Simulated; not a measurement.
# How BeS absorbs and reflects light

Aim: the dielectric function of BeS, and the optical constants that follow from it. The cell comes from an older database entry, whose edges can differ from later determinations, mostly by under a per cent.

Calculated with an electronic-structure code; DFT, PBE, plane-wave PAW, default files, scalar-relativistic, independent-particle optical response without local fields.

Report form: the programs' logs are mostly left out.

The database entry behind the starting cell differs from later determinations by our own check (0.1 to 0.3 % short, probably kX units), so it need not match the best structure at ambient conditions.

## Step 1: Set-up

Symmetry: F-43m, No. 216, cubic system. The conventional cell has a = 4.850 Å, b = 4.850 Å, c = 4.850 Å, α = 90.00°, β = 90.00°, γ = 90.00°. Nearest to S lie 4 Be at 2.10 Å. Be has 4 S at 2.10 Å nearest. Farther neighbours and most contacts between anions are not listed.

## Step 2: Ground state and bands

First the ground state: is it a metal or has it a gap?

This step: DFT, PBE, plane-wave PAW, default files, scalar-relativistic, ground state.

input.yaml reads:

```yaml
crystal:
  lattice:
    - [0.0, 2.425, 2.425]
    - [2.425, 0.0, 2.425]
    - [2.425, 2.425, 0.0]
  atoms:
    - { symbol: S, position: [0.75, 0.75, 0.75] }
    - { symbol: Be, position: [0.0, 0.0, 0.0] }
kpoints:
  mp_grid: { grid: [8, 8, 8] }
  band_path:
    path:
      - [[0.0, 0.0, 0.0], [0.5, 0.0, 0.5], [0.5, 0.25, 0.75], [0.375, 0.375, 0.75], [0.0, 0.0, 0.0], [0.5, 0.5, 0.5], [0.625, 0.25, 0.625], [0.5, 0.25, 0.75], [0.5, 0.5, 0.5], [0.375, 0.375, 0.75]]
      - [[0.625, 0.25, 0.625], [0.5, 0.0, 0.5]]
    npoints: 6
scf:
  occupations: { method: fermi_dirac, width: 0.05 }
  n_extra_bands: 6
hamiltonian:
  xc: pbe
  pseudopotentials: { kind: paw }
output:
  forces: true
  stress: true
  populations: true
  write_bands: true
  write_density: true
  write_potential: true
  elf: true
  volumetric_format: npy
```

Run with:

```bash
> dft run input.yaml --threads 4 --pin off --max-ram 8192MiB --backend cpu --events-out ev --progress --plain --runs-dir out
```

The job ended after 6.5 s (4 threads of Intel Xeon Platinum 8488C (Sapphire Rapids), shared host; peak memory 0.42 GiB).

This step gave:

- free energy: -996.9633 eV
- Fermi energy: 6.898 eV
- gap by band count: 3.110 eV
- electrons: 8
- symmetry operations: 24
- pressure: 1.545 GPa
- gap on the k-mesh: 3.110 eV
- volume: 28.52 Å³
- gap on the path: 3.110 eV
- least direct gap on the path: 5.652 eV

There is a gap, 3.11 eV on the path, so no carriers' term is needed. The cell is left with a pressure of 1.5 GPa, as it stands unrelaxed at this level.

The electronic bands at the labelled points (eV, zero at the Fermi level; v1 is the highest filled band, c1 the lowest empty one):

| point | v3 | v2 | v1 | c1 | c2 | c3 | c4 |
| --- | --- | --- | --- | --- | --- | --- | --- |
| Γ | -1.56 | -1.56 | -1.56 | 4.09 | 4.09 | 4.09 | 4.33 |
| halfway | -4.29 | -3.17 | -3.17 | 2.88 | 5.03 | 7.12 | 7.12 |
| X | -6.58 | -4.20 | -4.20 | 1.55 | 3.34 | 11.17 | 11.17 |
| halfway | -6.33 | -4.69 | -4.58 | 2.79 | 4.38 | 9.53 | 9.78 |
| W | -5.81 | -5.42 | -4.90 | 4.90 | 6.50 | 6.87 | 7.26 |
| halfway | -6.01 | -5.55 | -4.28 | 3.70 | 6.03 | 7.92 | 8.52 |
| K | -6.11 | -5.66 | -3.75 | 2.80 | 5.93 | 8.96 | 9.77 |
| halfway | -5.09 | -3.70 | -2.15 | 4.75 | 5.32 | 5.66 | 7.09 |
| Γ | -1.56 | -1.56 | -1.56 | 4.09 | 4.09 | 4.09 | 4.33 |
| halfway | -4.86 | -2.15 | -2.15 | 3.99 | 4.99 | 4.99 | 7.71 |
| L | -7.34 | -2.59 | -2.59 | 3.91 | 4.98 | 4.98 | 9.66 |
| halfway | -6.94 | -4.10 | -3.09 | 3.82 | 6.12 | 6.38 | 8.88 |
| U | -6.11 | -5.66 | -3.75 | 2.80 | 5.93 | 8.96 | 9.77 |
| halfway | -6.01 | -5.55 | -4.28 | 3.70 | 6.03 | 7.92 | 8.52 |
| W | -5.81 | -5.42 | -4.90 | 4.90 | 6.50 | 6.87 | 7.26 |
| halfway | -6.81 | -4.33 | -3.40 | 4.52 | 5.01 | 7.54 | 8.91 |
| L | -7.34 | -2.59 | -2.59 | 3.91 | 4.98 | 4.98 | 9.66 |
| halfway | -6.94 | -4.10 | -3.09 | 3.82 | 6.12 | 6.38 | 8.88 |
| K | -6.11 | -5.66 | -3.75 | 2.80 | 5.93 | 8.96 | 9.77 |
| jump to U | -6.11 | -5.66 | -3.75 | 2.80 | 5.93 | 8.96 | 9.77 |
| halfway | -6.45 | -4.75 | -4.08 | 2.07 | 3.97 | 10.43 | 10.71 |
| X | -6.58 | -4.20 | -4.20 | 1.55 | 3.34 | 11.17 | 11.17 |

Electrostatic potential energy in the ac plane of a cell with a along [110], b along [-110] and c along [001] of the cube at fractional y = 0.000, with atoms of S and Be within 0.2 Å of it. With pseudopotentials it is smooth inside the atoms' cores, unlike the true potential.

Ten even steps from '_' (-33 eV) to '@' (10 eV), each cell a mean:
```
__--##@@@@@@@@##--__..++%%@@@@@@%%++..
++##%%@@@@@@@@%%##++**%%@@@@@@@@@@%%++
%%@@@@@@@@@@@@@@@@%%%%@@@@@@@@@@@@@@%%
@@@@@@@@@@@@@@@@@@@@@@@@@@@@@@@@@@@@@@
@@@@@@@@@@@@@@@@@@@@@@@@@@@@@@@@@@@@@@
@@@@@@@@@@@@@@@@@@@@@@@@@@@@@@@@@@@@@@
@@@@@@@@%%%%@@@@@@@@@@@@@@@@%%@@@@@@@@
@@@@%%**====**@@@@@@@@@@%%++==++%%@@@@
@@@@##::____::##@@@@@@%%++______++%%@@
@@@@**__::::..**@@@@@@%%--..--__--%%@@
##%%##::____::##%%##%%%%==__..__++%%%%
::++##**--==**##++::--####++--++##**--
__::##%%%%%%%%##::____++%%%%%%%%%%++__
```

ELF in the ac plane of a cell with a along [110], b along [-110] and c along [001] of the cube at fractional y = 0.000, with atoms of S and Be within 0.2 Å of it. It is the smooth field of the valence electrons, not physical close to the nuclei.

Ten even steps from '0' (0.01) to '9' (0.91), each cell a mean:
```
0023333200013333310
1110000111111000111
2210000122210000012
1100000011100000001
0000000000000000000
0001331000001232100
0025775200014776410
0268888620147888740
1477457741268646862
2697117962488404884
3899559973599747995
1699999961399989983
0278888720058888840
```

## Step 3: Spectrum

The spectrum is a sum over vertical transitions between filled and empty bands at the fixed density, so many empty bands are needed.

This step: DFT, PBE, plane-wave PAW, default files, scalar-relativistic, independent-particle optical response without local fields.

input.yaml, the sections that differ from step 2:

```yaml
kpoints:
  mp_grid: { grid: [8, 8, 8] }
scf:
  occupations: { method: fixed }
output:
  optics:
    e_range: [0, 20]
    de: 0.05
    sigma: 0.1
    nscf_kmesh: { grid: [10, 10, 10] }
    bands: { spectra_wanted_up_to: 20 }
# crystal, hamiltonian: as in step 2
```

Wall time 2.4 s (4 threads); peak memory 0.59 GiB; 8.3 s of CPU time.

This step gave:

| Item | Value |
| --- | --- |
| electronic dielectric constant ε∞, mean over x, y and z (by symmetry where fewer were run) | 5.723 |
| absorption onset, first axis (α over 10⁴ cm⁻¹, or the direct gap if that lies higher) | 5.652 eV |
| main peak of Im epsilon, first axis | 6.962 eV |
| least direct gap on the mesh | 5.652 eV |
| bands summed | 19 |
| spectra valid up to | 28.75 eV |
| program's estimate of the k-sum error in Im epsilon | 0.12 % |
| electrons in the f-sum | 6.867 |

The Im ε, any direction by photon energy; read off at these points:

photon energy (eV), Im ε, any direction and a bar:
```
      5.0        0.0 
      5.5        0.1 
      6.0        9.3 ###########
      6.5       16.3 ###################
      7.0       26.2 ##############################
      7.5       14.1 ################
      8.0       10.9 ############
      8.5        8.4 ##########
      9.0        6.2 #######
      9.5        4.6 #####
     10.0        3.5 ####
     10.5        2.7 ###
     11.0        2.2 ###
     11.5        2.3 ###
     12.0        1.9 ##
     12.5        1.7 ##
     13.0        1.5 ##
     13.5        1.2 #
     14.0        1.0 #
     14.5        0.9 #
     15.0        0.8 #
     15.5        0.6 #
     16.0        0.6 #
     16.5        0.5 #
     17.0        0.5 #
     17.5        0.4 
     18.0        0.4 
     18.5        0.3 
     19.0        0.3 
     19.5        0.4 
     20.0        0.4
```

Re ε, any direction against photon energy:

```csv
photon energy (eV),"Re ε, any direction"
0.0,5.72
0.5,5.74
1.0,5.81
1.5,5.92
2.0,6.09
2.5,6.33
3.0,6.66
3.5,7.12
4.0,7.77
4.5,8.75
5.0,10.4
5.5,14.5
6.0,18.4
6.5,15.2
7.0,0.477
7.5,-0.843
8.0,-4.00
8.5,-4.96
9.0,-4.74
9.5,-4.17
10.0,-3.62
10.5,-3.00
11.0,-2.17
11.5,-2.22
12.0,-2.00
12.5,-1.64
13.0,-1.69
13.5,-1.54
14.0,-1.29
14.5,-1.11
15.0,-0.958
15.5,-0.841
16.0,-0.690
16.5,-0.581
17.0,-0.491
17.5,-0.396
18.0,-0.317
18.5,-0.241
19.0,-0.113
19.5,-0.100
20.0,-0.152
```

The reflectivity at normal incidence, any direction by photon energy; read off at these points:

photon energy (eV), reflectivity at normal incidence, any direction (%) and a bar from the least value:
```
     0.00       16.8 
     0.50       16.9 
     1.00       17.1 
     1.50       17.4 
     2.00       17.9 #
     2.50       18.6 #
     3.00       19.5 ##
     3.50       20.7 ###
     4.00       22.3 ####
     4.50       24.5 ######
     5.00       27.7 ########
     5.50       34.2 #############
     6.00       42.0 ###################
     6.50       45.8 #####################
     7.00       57.7 ##############################
     7.50       49.2 ########################
     8.00       52.7 ##########################
     8.50       55.3 ############################
     9.00       56.2 #############################
     9.50       56.2 #############################
     9.85       56.4 #############################
    10.00       56.4 #############################
    10.50       55.6 ############################
    11.00       50.1 ########################
    11.50       50.1 ########################
    12.00       50.8 #########################
    12.50       47.2 ######################
    13.00       50.1 ########################
    13.50       53.1 ###########################
    13.60       53.2 ###########################
    14.00       52.2 ##########################
    14.50       51.8 ##########################
    15.00       49.2 ########################
    15.50       51.8 ##########################
    16.00       48.9 ########################
    16.50       47.4 ######################
    17.00       46.4 ######################
    17.50       44.4 ####################
    18.00       42.6 ###################
    18.50       42.9 ###################
    19.00       33.6 ############
    19.50       29.9 ##########
    20.00       33.7 ############
```

Table of refractive index n and extinction k by photon energy:

```csv
photon energy (eV),n,k
0,2.39,0
1,2.41,0
2,2.47,0
3,2.58,0
4,2.79,0
5,3.23,0
6,4.42,1.05
7,3.65,3.59
8,1.95,2.79
9,1.23,2.50
10,0.842,2.08
11,0.680,1.62
12,0.612,1.54
13,0.545,1.41
14,0.414,1.21
15,0.383,1.05
16,0.326,0.892
17,0.307,0.765
18,0.301,0.639
19,0.332,0.472
20,0.344,0.520
```

The loss function −Im 1/ε at q → 0, any direction has structure finer than the step of the table below, so its rows give means over 1 eV, whole bins alone (the curve runs from 0 to 20 eV). Peaks (eV: height): 19.1: 2.83.

The loss function −Im 1/ε at q → 0, any direction by energy loss; means over each step:

energy loss (eV), loss function −Im 1/ε at q → 0, any direction and a bar:
```
        5       0.00 
        6       0.02 
        7       0.05 #
        8       0.08 #
        9       0.10 #
       10       0.14 ##
       11       0.21 ###
       12       0.26 ###
       13       0.30 ####
       14       0.37 ####
       15       0.51 ######
       16       0.72 ########
       17       1.04 ############
       18       1.55 ##################
       19       2.54 ##############################
```

At chosen wavelengths:

```csv
wavelength (nm),n,k,R (%),1/α
1064,2.42,0.000,17.2,over 1 mm
800,2.44,0.000,17.5,over 1 mm
633,2.47,0.000,17.9,over 1 mm
532,2.50,0.000,18.3,over 1 mm
450,2.55,0.000,19.0,over 1 mm
308,2.80,0.000,22.4,over 1 mm
193,4.31,1.713,44.6,9.0 nm
```

Rows near the edge hang on the gap, which this functional as a rule makes too small, and phonon-assisted absorption is left out.

A film 1 µm thick would pass 69 % of daylight and look colourless, dimmed by reflection in transmission (x = 0.314, y = 0.331).

The f-sum over the summed bands holds 6.9 of the cell's 8 electrons outside the frozen cores, 2 of which lie in bands more than 12 eV below the Fermi level, whose transitions come at higher energies. Up to 20 eV the strength has a mean oscillator energy of 8.2 eV, close to the main peak.

## Step 4: Static response with local fields

A static field by perturbation theory: the induced potential is included, and the Born charges come with it.

This step: DFT, PBE, plane-wave PAW, default files, scalar-relativistic, static field response by perturbation theory with local fields.

input.yaml, the sections that differ from step 3:

```yaml
dielectric: {}
# crystal, kpoints, scf, hamiltonian: as in step 3
# output: removed
```

The job ended after 3.4 s (4 threads; peak memory 0.49 GiB).

This step gave:

* electronic dielectric constant ε∞, mean over x, y and z (by symmetry where fewer were run): 5.272

ε∞ with local fields:

```
5.27 0.00 0.00
0.00 5.27 0.00
0.00 0.00 5.27
```

Diagonal elements. Born, by row:

```
atom  Z*xx (e)  Z*yy (e)  Z*zz (e)
  S1    -1.602    -1.602    -1.602
 Be2     1.602     1.602     1.602
```

Mean Born charges are S -1.60 and Be +1.60, against formal valences of -2 and +2. They fall short of the ionic values, as in covalent bonds.

## Step 5: Outcome

```
gap on the path                                                                                                                : 3.11 eV
least direct gap on the path                                                                                                   : 5.65 eV
electronic dielectric constant ε∞, mean over x, y and z (by symmetry where fewer were run) (independent particles)             : 5.72
absorption onset, first axis (α over 10⁴ cm⁻¹, or the direct gap if that lies higher)                                          : 5.65 eV
main peak of Im epsilon, first axis                                                                                            : 6.96 eV
electronic dielectric constant ε∞, mean over x, y and z (by symmetry where fewer were run) (static response with local fields) : 5.27
```

**Reading.** At this level (PBE, independent particles) BeS has ε∞ = 5.72 (5.27 with local fields) and n = 2.40 at 1550 nm; absorption sets in near 5.7 eV, and Im ε peaks at 7.0 eV. The gap is indirect (3.11 eV), so absorption without phonons can begin only at the direct gap of 5.65 eV. Lines 0.1 eV wide carry a tail of absorption under the direct gap, past the threshold already at 5.50 eV. Absorption passes 10⁴ cm⁻¹ from the direct gap on, 5.65 eV, in the ultraviolet, so the visible is passed. Distinct maxima of Im ε, read by a parabola through the highest points, lie at 6.96 eV (27) and 7.58 eV (15). The f-sum over the summed bands holds 6.9 of the cell's 8 electrons outside the frozen cores, 2 of which lie in bands more than 12 eV below the Fermi level, whose transitions come at higher energies. Up to 20 eV the strength has a mean oscillator energy of 8.2 eV, close to the main peak. A film 1 µm thick would pass 69 % of daylight and look colourless, dimmed by reflection in transmission (x = 0.314, y = 0.331). With local fields and the functional's kernel the static response is 5.27 against 5.72 for independent particles (-8 %). In the base spectrum excitons and phonon-assisted transitions are missing, and so are local fields; PBE gaps are as a rule too small, which pulls the onset down and ε∞ up. In the base run ε includes the program's bounded estimate of what the bands above those summed add.

[Logs are printed without paths, hosts, clocks, repeated set-up lines and the standing remarks that a program may print on its own settings, such as how far it seeks lower states.]

[Hosts, paths, dates, database ids (printed as entryN), source tags and the programs' standing remarks are cut or masked in the printed files.]
